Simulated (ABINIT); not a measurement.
# Beyond one shot: CdSe (F-43m), part 3 of 3

Wanted: G0W0 and self-consistent gaps of CdSe (F-43m), with the cost of the cycles.

ABINIT 10.8.3; PBE and many-body steps on it, plane waves. Known limits of the many-body steps: not at the basis limit; mesh may overstate the screening; no spin-orbit coupling; coarse k mesh.

So far. Step 10 (evGW, cycle 1): Against G0W0 in ABINIT (4×4×4 mesh, 125 bands, screening to 130.6 eV, Godby-Needs plasmon pole), the gap moves by +0.268 eV. Step 13 (evGW, cycle 2): Against the cycle before, the gap moves by +0.017 eV.

**15. Screening, 4×4×4 mesh, 125 bands, screening to 130.6 eV**

This step: RPA screening on PBE from quasiparticle energies, plane waves, norm-conserving pseudopotentials.

The input, run.abi:

```
acell 3*1.0 Angstrom
rprim 
  0.000000000000 3.025000000000 3.025000000000
  3.025000000000 0.000000000000 3.025000000000
  3.025000000000 3.025000000000 0.000000000000
ntypat 2
znucl 48 34
natom 2
typat 1 2
xred 
  0.000000000000 0.000000000000 0.000000000000
  0.750000000000 0.750000000000 0.750000000000
pp_dirpath "pseudos"
pseudos "Cd.upf, Se.upf"
ecut 48
ngkpt 4 4 4
nshiftk 1
shiftk 0 0 0
kptopt 1
chksymbreak 0
istwfk *1
occopt 1
irdwfk 1
optdriver 3
nband 125
ecuteps 4.8
inclvkb 2
awtr 1
symchi 1
irdqps 1
gwcalctyp 10
nqptdm 7
qptdm 
  0.2500000000 0.0000000000 0.0000000000
  0.5000000000 0.0000000000 0.0000000000
  0.2500000000 0.2500000000 0.0000000000
  0.5000000000 0.2500000000 0.0000000000
  -0.2500000000 0.2500000000 0.0000000000
  0.5000000000 0.5000000000 0.0000000000
  -0.2500000000 0.5000000000 0.2500000000
indata_prefix "in"
outdata_prefix "out"
tmpdata_prefix "tmp"
```

The input, mrgscr.stdin:

```
2
merged
q0_SCR
out_SCR
1
```

Run with:

```console
OMP_NUM_THREADS=1 mpirun -n 8 abinit run.abi > log; mrgscr < mrgscr.stdin
```

Numbers of over 12 decimals in the logs are rounded to 6 here.

The program printed:

```text
.Version 10.8.3 of ABINIT. v10.8.2 released Aug 2026.

 Symmetries : space group F-4 3 m (#216); Bravais cF (face-center cubic)
[... echo of the input left out ...]
== DATASET  1 ==================================================================
-   mpi_nproc: 8, omp_nthreads: 1 (-1 if OMP is not activated)

--- !DatasetInfo
iteration_state: {dtset: 1, }
dimensions: {natom: 2, nkpt: 8, mband: 125, nsppol: 1, nspinor: 1, nspden: 1, mpw: 5961, }
cutoff_energies: {ecut:  48.0, pawecutdg:  -1.0, }
[...]
q-point number  1        q = ( 0.250000, 0.000000, 0.000000) [r.l.u.]
--------------------------------------------------------------------------------
[... chi0 elements left out ...]
  Average fulfillment of the sum rule on Im[epsilon] for q-point    2 :     58.89  [%]

--------------------------------------------------------------------------------
  q-point number  2        q = ( 0.500000, 0.000000, 0.000000) [r.l.u.]
--------------------------------------------------------------------------------
[... chi0 elements left out ...]
  Average fulfillment of the sum rule on Im[epsilon] for q-point    3 :     54.29  [%]

 [... 5 further q-points ...]
```

It took 42 s on 8 MPI ranks of Arm Neoverse V1, shared host; peak memory 2.5 GiB; 5.5 min of CPU time.

Numbers from this step:

```yaml
plasma_frequency: 33.10 eV
plane_waves_in_the_screening_matrix: 169
```

This screening reads the quasiparticle levels of the cycle before.

**16. evGW, cycle 3**

This step: evGW on PBE, plane waves, norm-conserving pseudopotentials.

run.abi, as its differences from that of step 15:

```diff
@@ -23,12 +23,10 @@
 irdwfk 1
-optdriver 3
+optdriver 4
 nband 125
-ecuteps 4.8
-inclvkb 2
-awtr 1
-symchi 1
-irdqps 1
 gwcalctyp 10
-nqptdm 7
-qptdm 
+ecutsigx 48
+symsigma 1
+nkptgw 8
+kptgw 
+  0.0000000000 0.0000000000 0.0000000000
   0.2500000000 0.0000000000 0.0000000000
@@ -40,2 +38,15 @@
   -0.2500000000 0.5000000000 0.2500000000
+bdgw 
+  15 32
+  15 32
+  15 32
+  15 32
+  15 32
+  15 32
+  15 32
+  15 32
+ecuteps 4.8
+irdscr 1
+ppmodel 1
+irdqps 1
 indata_prefix "in"
```

Run with:

```console
OMP_NUM_THREADS=1 mpirun -n 8 abinit run.abi > log
```

The program printed:

```text
.Version 10.8.3 of ABINIT. v10.8.2 released Aug 2026.

 Symmetries : space group F-4 3 m (#216); Bravais cF (face-center cubic)
[... echo of the input left out ...]
== DATASET  1 ==================================================================
-   mpi_nproc: 8, omp_nthreads: 1 (-1 if OMP is not activated)

--- !DatasetInfo
iteration_state: {dtset: 1, }
dimensions: {natom: 2, nkpt: 8, mband: 125, nsppol: 1, nspinor: 1, nspden: 1, mpw: 5961, }
cutoff_energies: {ecut:  48.0, pawecutdg:  -1.0, }
[...]
.  kptgw no:  3; Maximum DeltaE = (  -0.003   0.000) for band index: 17
[...]
.  kptgw no:  7; Maximum DeltaE = (  -0.002   0.000) for band index: 15
.  kptgw no:  8; Maximum DeltaE = (  -0.003   0.000) for band index: 18

== END DATASET(S) ==============================================================
================================================================================

 -outvars: echo values of variables after computation  --------
           etotal      0.0000000000E+00
            nband         125
             nkpt           8
          spgroup         216
 [... the other variables as echoed above ...]

 Calculation completed.
```

It took 1.8 min on 8 MPI ranks; peak memory 4.8 GiB.

This step gave:

* quasiparticle gap on the mesh: 1.524 eV
* gap of the density functional on the mesh: 0.6395 eV
* k of the valence top: 0, 0, 0
* k of the conduction bottom: 0, 0, 0
* least direct quasiparticle gap on the computed points: 1.524 eV

Against the cycle before, the gap moves by +0.003 eV.

**17. The runs together**

Times are wall times on 8 MPI ranks of Arm Neoverse V1, shared host, good to a factor of about two. A run's time includes the screening step that it read.

| run | mesh | bands | screening cutoff (eV) | DFT gap (eV) | gap on the mesh (eV) | direct (eV) | ε∞ used | time |
| --- | --- | --- | --- | --- | --- | --- | --- | --- |
| G0W0 | 4×4×4 | 125 | 130.6 | 0.639 | 1.236 | 1.236 | 36.92 | 56 s |
| evGW0, cycle 1 | 4×4×4 | 125 | 130.6 | 0.639 | 1.385 | 1.385 | 36.92 | 2.7 min |
| evGW0, cycle 2 | 4×4×4 | 125 | 130.6 | 0.639 | 1.333 | 1.333 | 36.92 | 2.7 min |
| evGW0, cycle 3 | 4×4×4 | 125 | 130.6 | 0.639 | 1.335 | 1.335 | 36.92 | 2.7 min |
| evGW, cycle 1 | 4×4×4 | 125 | 130.6 | 0.639 | 1.504 | 1.504 | 18.71 | 2.8 min |
| evGW, cycle 2 | 4×4×4 | 125 | 130.6 | 0.639 | 1.521 | 1.521 | 17.15 | 2.8 min |
| evGW, cycle 3 | 4×4×4 | 125 | 130.6 | 0.639 | 1.524 | 1.524 | 16.99 | 2.6 min |

**18. Summary of results**

| Item | Value |
| --- | --- |
| G0W0 | 1.236 eV |
| evGW0, cycle 1 | 1.385 eV |
| evGW0, cycle 2 | 1.333 eV |
| evGW0, cycle 3 | 1.335 eV |
| evGW, cycle 1 | 1.504 eV |
| evGW, cycle 2 | 1.521 eV |
| evGW, cycle 3 | 1.524 eV |
| known limits | not at the basis limit; mesh may overstate the screening; no spin-orbit coupling; coarse k mesh |

In words: Only the bands that the input lists are updated; the others, empty or deep, keep the functional's energies or take a rigid shift. The evGW loop starts from the last levels of evGW0, so its cycles and time come on top of those. evGW0 ends at 1.33 eV, +0.10 eV from G0W0, after 3 cycles that took 5.6 min beside the first screening; the last moved the gap by 0.002 eV. evGW ends at 1.52 eV, +0.29 eV from G0W0, after 3 cycles that took 8.2 min beside the first screening; the last moved the gap by 0.003 eV. The first cycle of evGW0 takes the full correction, without the factor Z, so it overshoots the one-shot value. Against experiment, by evGW, cycle 3: the direct gap of 1.52 eV lies −0.17 eV from the measured 1.69 ± 0.02 eV (direct, 300 K, on GaAs(100), 2010). An exciton line or allowed optical edge lies below the quasiparticle gap by the binding energy; a forbidden edge can push the onset above it. These are gaps on the mesh, at modest bands and cutoff. The calculation has static nuclei and no excitons; a measured gap holds zero-point and thermal motion, which mostly lowers it. Bands and cutoff are finite, so the gap is not at the basis limit. The miss can reach some tenths of an eV and take either sign; the mesh is an error of its own. The 4×4×4 mesh is coarse for this cell, which bears on the long-range parts of exchange and screening. For the PBE start: The RPA ε∞ on this mesh reaches over 25; with a narrow direct gap a coarse mesh can overstate it, and the correction is then too small. In the updated screening the q = 0 part is built from Kohn-Sham bands under a rigid shift, the other q from the quasiparticle levels. The many-body steps are scalar-relativistic: spin-orbit coupling is not in them.

[Paths, hosts, dates, memory and timing lines, banners, echoed tables and standing remarks are left out of the program output.]

[Logs are printed without paths, hosts, clocks, repeated set-up lines and the standing remarks that a program may print on its own settings, such as how far it seeks lower states.]

[Runs of the session that timed out or met a known fault of the program may be left out.]

[Hosts, paths, dates, database ids (printed as entryN), source tags and the programs' standing remarks are cut or masked in the printed files.]

[G0W0 gaps are taken among the corrected bands and points alone; a level outside them can change the order at an edge.]

[Where the unnamed code stands beside ABINIT at settings called matched, ABINIT's density can come from a denser mesh and the files from another edition; pairs whose starting gaps differed by over 0.03 eV were left out, so agreement reads better than it is.]
